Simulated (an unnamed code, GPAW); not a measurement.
# Accuracy in the optics of CdIBr (model structure)

How far do the settings move the optical read-outs of CdIBr (model structure)? The cell was made here by substitution or stacking, whether or not such a phase is known. The cell is first relaxed with the unnamed code.

Program: GPAW 26.7.0. Level of theory: DFT, PBE, plane-wave PAW (GPAW data sets), scalar-relativistic, RPA, optical limit. Results are calculated unless marked as measured.

### Step 1. Set-up

The cell holds 3 atoms: 1 I, 1 Cd and 1 Br. Its edges and angles: a = 4.126 Å, b = 4.126 Å, c = 30.300 Å, α = 90.0°, β = 90.0°, γ = 60.0°. The Br of the upper face replaced by I in a single layer of CdBr2. Vacuum lies along c. The height across the vacuum is the one that the program set for its solve, not the one typed.

### Step 2. Relaxation

The structure was built or cut out here, so it is relaxed before any spectrum is computed.

This step: DFT, PBE, plane-wave PAW, default files, scalar-relativistic, relaxation (unnamed code).

File input.yaml:

```yaml
crystal:
  lattice:
    - [4.1258984386, 0.0, 0.0]
    - [2.0629492193, 3.5731328612, 0.0]
    - [0.0, 0.0, 19.11166667]
  atoms:
    - { symbol: I, position: [0.0, 0.0, 0.5850327] }
    - { symbol: Cd, position: [0.6666666667, 0.6666666667, 0.5] }
    - { symbol: Br, position: [0.3333333333, 0.3333333333, 0.4149673] }
  periodic: [true, true, false]
kpoints:
  mp_grid: { grid: [6, 6, 1] }
scf:
  occupations: { method: fermi_dirac, width: 0.05 }
hamiltonian:
  xc: pbe
output:
  forces: true
  stress: true
  write_density: true
  write_potential: true
  elf: true
  volumetric_format: npy
relax:
  f_tol: 0.02
  max_steps: 50
  cell: {}
```

Command:

```console
> dft run input.yaml --threads 1 --pin off --max-ram 4096MiB --backend cpu --events-out ev --progress --plain --runs-dir out
```

Numbers of over 12 decimals in the logs are rounded to 6 here.

The program printed:

```text
[...]
F+E_penalty+E_count = -18552.71298538 eV   max|allowed force component| = 3.705e-4 eV/Å   (the final SCF, on the basis selected at the relaxed cell)
  cell:  # Å, volume = 464.5209 Å³
    - [4.207389, 3.0157445329483815e-18, 0]
    - [2.103694, 3.643705, 0]
    - [0, 0, 30.300466]
  atoms:
    - { symbol: I, position: [4.75709500404953e-19, 0, 0.370753] }
    - { symbol: Cd, position: [0.666667, 0.666667, 0.312605] }
    - { symbol: Br, position: [0.333333, 0.333333, 0.262750] }
[key lines of the parts left out:]
SCF converged after 8 iterations
Free energy (F): -18552.712985 eV
Fermi energy:    -5.165902 eV
P = ½ c Tr σ = 0.0069 N/m
```

Wall time 52 s (1 thread of Arm Neoverse V2, shared host); peak memory 0.56 GiB.

With the open boundary the program solves in a cell lengthened to 30.3 Å along the normal; volumes below are of that cell.

The steps of the relaxation:

```tsv
step	energy less that of the first step (eV)	largest force component (eV/Å)	volume (Å³)
1	0.0000	0.8808	446.70
2	-0.0657	0.2899	455.03
3	-0.0777	0.1180	460.16
4	-0.0797	0.0278	461.12
5	-0.0802	0.0064	463.28
6	-0.0802	0.0003	464.52
7*	-0.0808	0.0004	464.52
```

Relaxation steps marked * repeat the geometry before them on a plane-wave basis chosen anew for their cell, so energy and pressure can jump there.

Forces are held to the 6 operations that the run works with; a distortion that breaks them can't arise in this run.

```tsv
cell as run	before	after	change
a (Å)	4.126	4.207	+2.0 %
b (Å)	4.126	4.207	+2.0 %
```

The atoms that moved most (Å, along periodic axes as changes of fractional coordinates times the final cell, across vacuum about the mean position):

```tsv
atom	dx	dy	dz	length
Cd2	0.000	0.000	-0.084	0.084
I1	0.000	0.000	0.053	0.053
Br3	0.000	0.000	0.031	0.031
```

Final coordinates:

```xyz
3
Lattice="4.2074 0.0000 0.0000 2.1037 3.6437 0.0000 0.0000 0.0000 30.3005" Properties=species:S:1:pos:R:3
I     0.0000    0.0000   11.2340
Cd    4.2074    2.4291    9.4721
Br    2.1037    1.2146    7.9614
```

The relaxation ends with a largest force component of 3.7e-4 eV/Å.

### Step 3. Ground state

First the ground state: is it a metal or has it a gap?

This step: DFT, PBE, plane-wave PAW (GPAW data sets), scalar-relativistic, ground state (GPAW 26.7.0).

The cell differs from the one that the last finished run ended in (c 30.300 → 19.112 Å).

File gs.py:

```python
from ase import Atoms
from ase.dft.bandgap import bandgap
from gpaw import GPAW, PW, FermiDirac

atoms = Atoms(['I', 'Cd', 'Br'],
              cell=[[4.207388674278, 0.000000000029, 0.000000000000],
                    [2.103694337114, 3.643705475534, 0.000000000000],
                    [0.000000000000, 0.000000000000, 19.111666670000]],
              scaled_positions=[[0.000000000000, 1.000000000000, 0.585616330500],
                                [0.666666666667, 0.666666666667, 0.493425703000],
                                [0.333333333333, 0.333333333333, 0.414383669500]],
              pbc=[True, True, False])
atoms.calc = GPAW(mode=PW(400), xc='PBE', kpts={'size': (6, 6, 1), 'gamma': True},
                  occupations=FermiDirac(0.05), maxiter=150, txt='gs.txt')
print('energy (eV)', atoms.get_potential_energy())
print('Fermi level (eV)', atoms.calc.get_fermi_level())
print('valence electrons', atoms.calc.get_number_of_electrons())
print('gap (eV)', bandgap(atoms.calc, output=None)[0])
print('direct gap (eV)', bandgap(atoms.calc, direct=True, output=None)[0])
atoms.calc.write('gs.gpw')
```

Command:

```console
> OMP_NUM_THREADS=1 python gs.py
```

The program printed:

```text
__  _  _
 | _ |_)|_||  |
 |__||  | ||/\| - 26.7.0

Versions:
  Python: 3.12.14
  ASE:    3.29.0
  Numpy:  2.5.5
  Scipy:  1.18.1
  Libxc:  7.0.0

Input parameters:
  mode=PW(ecut=400.0),
  kpts=MonkhorstPack(size=(6, 6, 1), gamma=True),
  maxiter=150,
  occupations=Occupations(name='fermi-dirac', width=0.05, fixmagmom=False),
  xc=XC(name='PBE')

Diagonalizing LCAO Hamiltonian
Converting LCAO to pw mode

         I

[...]
|          6 |       -10.719 |     2.000 |
[...]
|         15 |         3.246 |     0.000 |
|         16 |         3.246 |     0.000 |

Gap: 2.545 eV
Transition (v -> c):
  (s=0, k=0, n=12, [0.00, 0.00, 0.00]) -> (s=0, k=0, n=13, [0.00, 0.00, 0.00])
No difference between direct/indirect transitions
vacuum-level: 2.975  # V

--- standard output ---
energy (eV) -6.111015
Fermi level (eV) -1.976722
valence electrons 26.0
gap (eV) 2.544755
direct gap (eV) 2.544755
[key lines of the parts left out:]
Converged in 9 steps
Free energy:      -6.111015
dipole moment: (-30.286756, -17.486067, 0.035932)  # |e|*Ang
```

This step gave:

- energy: -6.111 eV
- Fermi energy: -1.977 eV
- gap on the k-mesh: 2.545 eV
- direct gap on the mesh: 2.545 eV
- electrons: 26

There is a gap, 2.54 eV on this mesh (points off the mesh can give less), so no carriers' term is needed.

### Step 4. Bands for the response

At the fixed density, many empty bands are solved on the mesh of the response, since the spectrum sums over them.

This step: DFT, PBE, plane-wave PAW (GPAW data sets), scalar-relativistic, bands at fixed density (GPAW 26.7.0).

File nscf.py:

```python
from ase.dft.bandgap import bandgap
from gpaw import GPAW, FermiDirac

calc = GPAW('gs.gpw').fixed_density(kpts={'size': (18, 18, 1), 'gamma': True}, nbands=63, convergence={'bands': 57},
                                    occupations=FermiDirac(0.001), txt='nscf.txt')
print('gap (eV)', bandgap(calc, output=None)[0])
print('direct gap (eV)', bandgap(calc, direct=True, output=None)[0])
print('top band over the Fermi level (eV)', min(calc.get_eigenvalues(kpt=k)[56] for k in range(len(calc.get_ibz_k_points()))) - calc.get_fermi_level())
calc.write('full.gpw', mode='all')
```

Command:

```console
> OMP_NUM_THREADS=1 python nscf.py
```

The program printed:

```text
Diagonalizing LCAO Hamiltonian
Converting LCAO to pw mode
convergence criteria:
- Maximum integral of absolute [eigenst]ate change: 4e-08 eV^2 / valence electron
maximum number of iterations: 150

SCF iterations
|iter     |      energy | eigst |  dens |
|iter:   1||             | +3.53 |       |
|iter:   2||             | +2.14 |       |
|iter:   3||             | +1.17 |       |
[...]
|iter:  13||             | -6.84 |       |
|iter:  14||             | -7.29 |       |
|iter:  15||             | -7.65c|       |
SCF steps: 15
  __  _  _
 | _ |_)|_||  |
 |__||  | ||/\| - 26.7.0

Versions:
  Python: 3.12.14
  ASE:    3.29.0
  Numpy:  2.5.5
  Scipy:  1.18.1
  Libxc:  7.0.0

Input parameters:
  mode=PW(ecut=400.0),
  convergence={'bands': 57},
  gpts=array([20, 20, 90]),
  kpts=MonkhorstPack(size=(18, 18, 1), gamma=True),
  maxiter=150,
  nbands=63,
  occupations=Occupations(name='fermi-dirac', width=0.001, fixmagmom=False),
  parallel={},
  xc=XC(name='PBE')

--- standard output ---
gap (eV) 2.544755
direct gap (eV) 2.544755
top band over the Fermi level (eV) 17.074562
```

### Step 5. Dielectric function, RPA

Transitions between filled and empty bands, summed over the zone, give the optical response, so mesh, band count and broadening shape it.

The induced potential is part of this response.

This step: DFT, PBE, plane-wave PAW (GPAW data sets), scalar-relativistic, RPA, optical limit (GPAW 26.7.0).

File df.py:

```python
from gpaw.response.df import DielectricFunction

df = DielectricFunction('full.gpw', frequencies={'type': 'nonlinear', 'domega0': 0.03, 'omega2': 8},
                        ecut=50,
                        eta=0.2,
                        nbands=57,
                        truncation='2D',
                        txt='df.txt')
for direction in ['x', 'z']:
    df.get_polarizability(xc='RPA', direction=direction, filename=f'df_{direction}.csv')
```

Command:

```console
> OMP_NUM_THREADS=1 python df.py
```

The program printed:

```text
Using integrator: PointIntegrator
NonLinearFrequencyDescriptor(from 0.000 to 34.562 eV, 414 points)
Nonperiodic BCs:  [False False  True]
Using integrator: PointIntegrator
NonLinearFrequencyDescriptor(from 0.000 to 34.562 eV, 414 points)
Nonperiodic BCs:  [False False  True]

Calculating chi0 body with:
    Ground state adapter containing:
    Number of spins: 1
    Number of kpoints: 324
    Number of irreducible kpoints: 37
    Number of completely occupied states: 13
    Number of partially occupied states: 13

    Linear response parametrization:
    q_c: [0.0, 0.0, 0.0]
[...]
Calculating chi0 optical extensions with:
    Ground state adapter containing:
    Number of spins: 1
    Number of kpoints: 324
    Number of irreducible kpoints: 37
    Number of completely occupied states: 13
    Number of partially occupied states: 13

    Linear response parametrization:
    Number of frequency points: 414
    Planewave cutoff: 50.0
    Number of bands: 57
    Number of planewaves: 257
    Broadening (eta): 0.2
Integrating chi0 head and wings.

Symmetries of q_c:
    Direct symmetries (Uq -> q): 6
    Indirect symmetries (TUq -> q): 6
In total 12 allowed symmetries.

37 groups of equivalent kpoints. 88.580247% reduction.

Integral kind: spectral function wings
```

This step gave:

| Quantity | Value |
| --- | --- |
| static polarisability along x | 1.828 Å |
| strongest absorbance peak | 5.753 eV |
| peak absorbance | 12.25 % |

Values under the direct gap are tails of Lorentzian lines. Table of absorbance of the free sheet, E ∥ x by photon energy; read off at these points:

```tsv
photon energy (eV)	absorbance of the free sheet, E ∥ x (%)
0.00	0
0.50	0.00404
1.00	0.0176
1.50	0.0470
2.00	0.115
2.50	0.405
3.00	1.08
3.50	2.31
4.00	3.38
4.50	6.51
5.00	7.66
5.50	10.5
5.77	12.2
6.00	9.81
6.50	7.16
7.00	7.92
7.50	8.14
8.00	8.68
8.15	8.73
8.50	7.27
9.00	7.56
9.22	8.25
9.50	7.73
10.00	6.45
10.50	5.66
11.00	5.71
11.50	5.36
12.00	4.51
12.50	4.93
13.00	4.36
13.50	4.33
14.00	4.42
14.50	4.47
15.00	4.48
15.50	3.72
16.00	3.30
16.50	3.11
17.00	2.97
```

### Step 6. Broadening, 0.3 eV

Only the lines' width or shape changes, not the transitions.

Edit df.py of step 5 so:

```diff
@@ -4,3 +4,3 @@
                         ecut=50,
-                        eta=0.2,
+                        eta=0.3,
                         nbands=57,
@@ -8,3 +8,3 @@
                         txt='df.txt')
-for direction in ['x', 'z']:
+for direction in ['x']:
     df.get_polarizability(xc='RPA', direction=direction, filename=f'df_{direction}.csv')
```

Command:

```console
> OMP_NUM_THREADS=1 python df.py
```

The program printed:

```text
Using integrator: PointIntegrator
NonLinearFrequencyDescriptor(from 0.000 to 34.562 eV, 414 points)
Nonperiodic BCs:  [False False  True]
Using integrator: PointIntegrator
NonLinearFrequencyDescriptor(from 0.000 to 34.562 eV, 414 points)
Nonperiodic BCs:  [False False  True]

Calculating chi0 body with:
    Ground state adapter containing:
    Number of spins: 1
    Number of kpoints: 324
    Number of irreducible kpoints: 37
    Number of completely occupied states: 13
    Number of partially occupied states: 13

    Linear response parametrization:
    q_c: [0.0, 0.0, 0.0]
[...]
Calculating chi0 optical extensions with:
    Ground state adapter containing:
    Number of spins: 1
    Number of kpoints: 324
    Number of irreducible kpoints: 37
    Number of completely occupied states: 13
    Number of partially occupied states: 13

    Linear response parametrization:
    Number of frequency points: 414
    Planewave cutoff: 50.0
    Number of bands: 57
    Number of planewaves: 257
    Broadening (eta): 0.3
Integrating chi0 head and wings.

Symmetries of q_c:
    Direct symmetries (Uq -> q): 6
    Indirect symmetries (TUq -> q): 6
In total 12 allowed symmetries.

37 groups of equivalent kpoints. 88.580247% reduction.

Integral kind: spectral function wings
```

Read-outs, printed or worked out from the files:

| Quantity | Value |
| --- | --- |
| static polarisability along x | 1.825 Å |
| strongest absorbance peak | 5.744 eV |
| peak absorbance | 10.87 % |

The runs together. Table of absorbance of the free sheet by photon energy; read off at these points:

```tsv
photon energy (eV)	base run (%)	broadening, 0.3 eV (%)
0.00	0	0
0.50	0.00404	0.00603
1.00	0.0176	0.0263
1.50	0.0470	0.0697
2.00	0.115	0.168
2.50	0.405	0.482
3.00	1.08	1.16
3.50	2.31	2.31
4.00	3.38	3.47
4.50	6.51	6.09
5.00	7.66	7.54
5.50	10.5	9.82
5.77	12.2	10.8
6.00	9.81	9.58
6.50	7.16	7.52
7.00	7.92	7.90
7.50	8.14	8.08
8.00	8.68	8.39
8.15	8.73	8.37
8.50	7.27	7.46
9.00	7.56	7.51
9.22	8.25	7.85
9.50	7.73	7.54
10.00	6.45	6.48
10.50	5.66	5.80
11.00	5.71	5.71
11.50	5.36	5.33
12.00	4.51	4.69
12.50	4.93	4.86
13.00	4.36	4.47
13.50	4.33	4.37
14.00	4.42	4.42
14.50	4.47	4.46
15.00	4.48	4.39
15.50	3.72	3.78
16.00	3.30	3.39
16.50	3.11	3.19
17.00	2.97	3.07
```

The static polarisability hardly moves (1.828 to 1.825 Å) and the strongest peak hardly moves (5.753 to 5.744 eV).

### Step 7. Local-field cutoff, 130 eV

The size of the dielectric matrix is changed.

File df.py:

```python
from gpaw.response.df import DielectricFunction

df = DielectricFunction('full.gpw', frequencies={'type': 'nonlinear', 'domega0': 0.03, 'omega2': 8},
                        ecut=130,
                        eta=0.2,
                        nbands=57,
                        truncation='2D',
                        txt='df.txt')
for direction in ['z']:
    df.get_polarizability(xc='RPA', direction=direction, filename=f'df_{direction}.csv')
```

Command:

```console
> OMP_NUM_THREADS=1 python df.py
```

The program printed:

```text
Using integrator: PointIntegrator
NonLinearFrequencyDescriptor(from 0.000 to 34.562 eV, 414 points)
Nonperiodic BCs:  [False False  True]
Using integrator: PointIntegrator
NonLinearFrequencyDescriptor(from 0.000 to 34.562 eV, 414 points)
Nonperiodic BCs:  [False False  True]

Calculating chi0 body with:
    Ground state adapter containing:
    Number of spins: 1
    Number of kpoints: 324
    Number of irreducible kpoints: 37
    Number of completely occupied states: 13
    Number of partially occupied states: 13

    Linear response parametrization:
    q_c: [0.0, 0.0, 0.0]
    Number of frequency points: 414
    Planewave cutoff: 130.0
    Number of bands: 57
    Number of planewaves: 971
    Broadening (eta): 0.2

Integrating chi0 body.

Symmetries of q_c:
    Direct symmetries (Uq -> q): 6
    Indirect symmetries (TUq -> q): 6
In total 12 allowed symmetries.

37 groups of equivalent kpoints. 88.580247% reduction.

Integral kind: spectral function
```

The run ended with an error.

### Step 8. One more variant

In this try the input is made faulty on purpose, to show what that does.

File df.py:

```python
from gpaw.response.df import DielectricFunction

df = DielectricFunction('full.gpw', frequencies={'type': 'nonlinear', 'domega0': 0.03, 'omega2': 8},
                        ecut=1,
                        eta=0.2,
                        nbands=57,
                        truncation='2D',
                        txt='df.txt')
for direction in ['x']:
    df.get_polarizability(xc='RPA', direction=direction, filename=f'df_{direction}.csv')
```

Command:

```console
> OMP_NUM_THREADS=1 python df.py
```

The program printed:

```text
Using integrator: PointIntegrator
NonLinearFrequencyDescriptor(from 0.000 to 34.562 eV, 414 points)
Nonperiodic BCs:  [False False  True]
Using integrator: PointIntegrator
NonLinearFrequencyDescriptor(from 0.000 to 34.562 eV, 414 points)
Nonperiodic BCs:  [False False  True]

Calculating chi0 body with:
    Ground state adapter containing:
    Number of spins: 1
    Number of kpoints: 324
    Number of irreducible kpoints: 37
    Number of completely occupied states: 13
    Number of partially occupied states: 13

    Linear response parametrization:
    q_c: [0.0, 0.0, 0.0]
    Number of frequency points: 414
    Planewave cutoff: 1.0
    Number of bands: 57
    Number of planewaves: 3
    Broadening (eta): 0.2

Integrating chi0 body.

Symmetries of q_c:
    Direct symmetries (Uq -> q): 6
    Indirect symmetries (TUq -> q): 6
In total 12 allowed symmetries.

37 groups of equivalent kpoints. 88.580247% reduction.

Integral kind: spectral function

Calculating chi0 optical extensions with:
    Ground state adapter containing:
    Number of spins: 1
    Number of kpoints: 324
    Number of irreducible kpoints: 37
    Number of completely occupied states: 13
    Number of partially occupied states: 13

    Linear response parametrization:
    Number of frequency points: 414
    Planewave cutoff: 1.0
    Number of bands: 57
    Number of planewaves: 3
    Broadening (eta): 0.2
Integrating chi0 head and wings.

Symmetries of q_c:
    Direct symmetries (Uq -> q): 6
    Indirect symmetries (TUq -> q): 6
In total 12 allowed symmetries.

37 groups of equivalent kpoints. 88.580247% reduction.

Integral kind: spectral function wings
```

The run finished. A setting was moved off its sound value on purpose, so it serves as a test and not as the result.

The fault put into the input: a local-field cutoff so low that hardly any G vector is left.

The base run's input doesn't have this fault.

The static polarisability goes from 1.83 to 2.19 Å and the strongest peak goes from 5.75 to 5.64 eV.

The runs together. Table of absorbance of the free sheet by photon energy; read off at these points:

```tsv
photon energy (eV)	sound run (%)	this run (%)
0.00	0	0
0.50	0.00404	0.00500
1.00	0.0176	0.0218
1.50	0.0470	0.0580
2.00	0.115	0.141
2.50	0.405	0.483
3.00	1.08	1.34
3.50	2.31	2.86
4.00	3.38	4.06
4.50	6.51	8.95
5.00	7.66	9.18
5.50	10.5	13.0
5.66	11.9	13.8
5.77	12.2	13.1
6.00	9.81	9.87
6.50	7.16	8.55
7.00	7.92	10.2
7.50	8.14	10.5
8.00	8.68	11.0
8.15	8.73	10.6
8.50	7.27	9.03
9.00	7.56	10.7
9.22	8.25	10.5
9.50	7.73	9.01
10.00	6.45	7.18
10.50	5.66	6.73
11.00	5.71	6.41
11.50	5.36	5.44
12.00	4.51	4.78
12.50	4.93	5.30
13.00	4.36	4.66
13.50	4.33	4.88
14.00	4.42	5.08
14.50	4.47	5.07
15.00	4.48	4.01
15.50	3.72	3.53
16.00	3.30	3.33
16.50	3.11	3.44
17.00	2.97	3.51
```

(Continued in part 2 of 2.)

[Machine, clock and banner lines and Python warnings are left out of the logs.]

[Logs are printed without paths, hosts, clocks, repeated set-up lines and the standing remarks that a program may print on its own settings, such as how far it seeks lower states.]

[Hosts, paths, dates, database ids (printed as entryN), source tags and the programs' standing remarks are cut or masked in the printed files.]
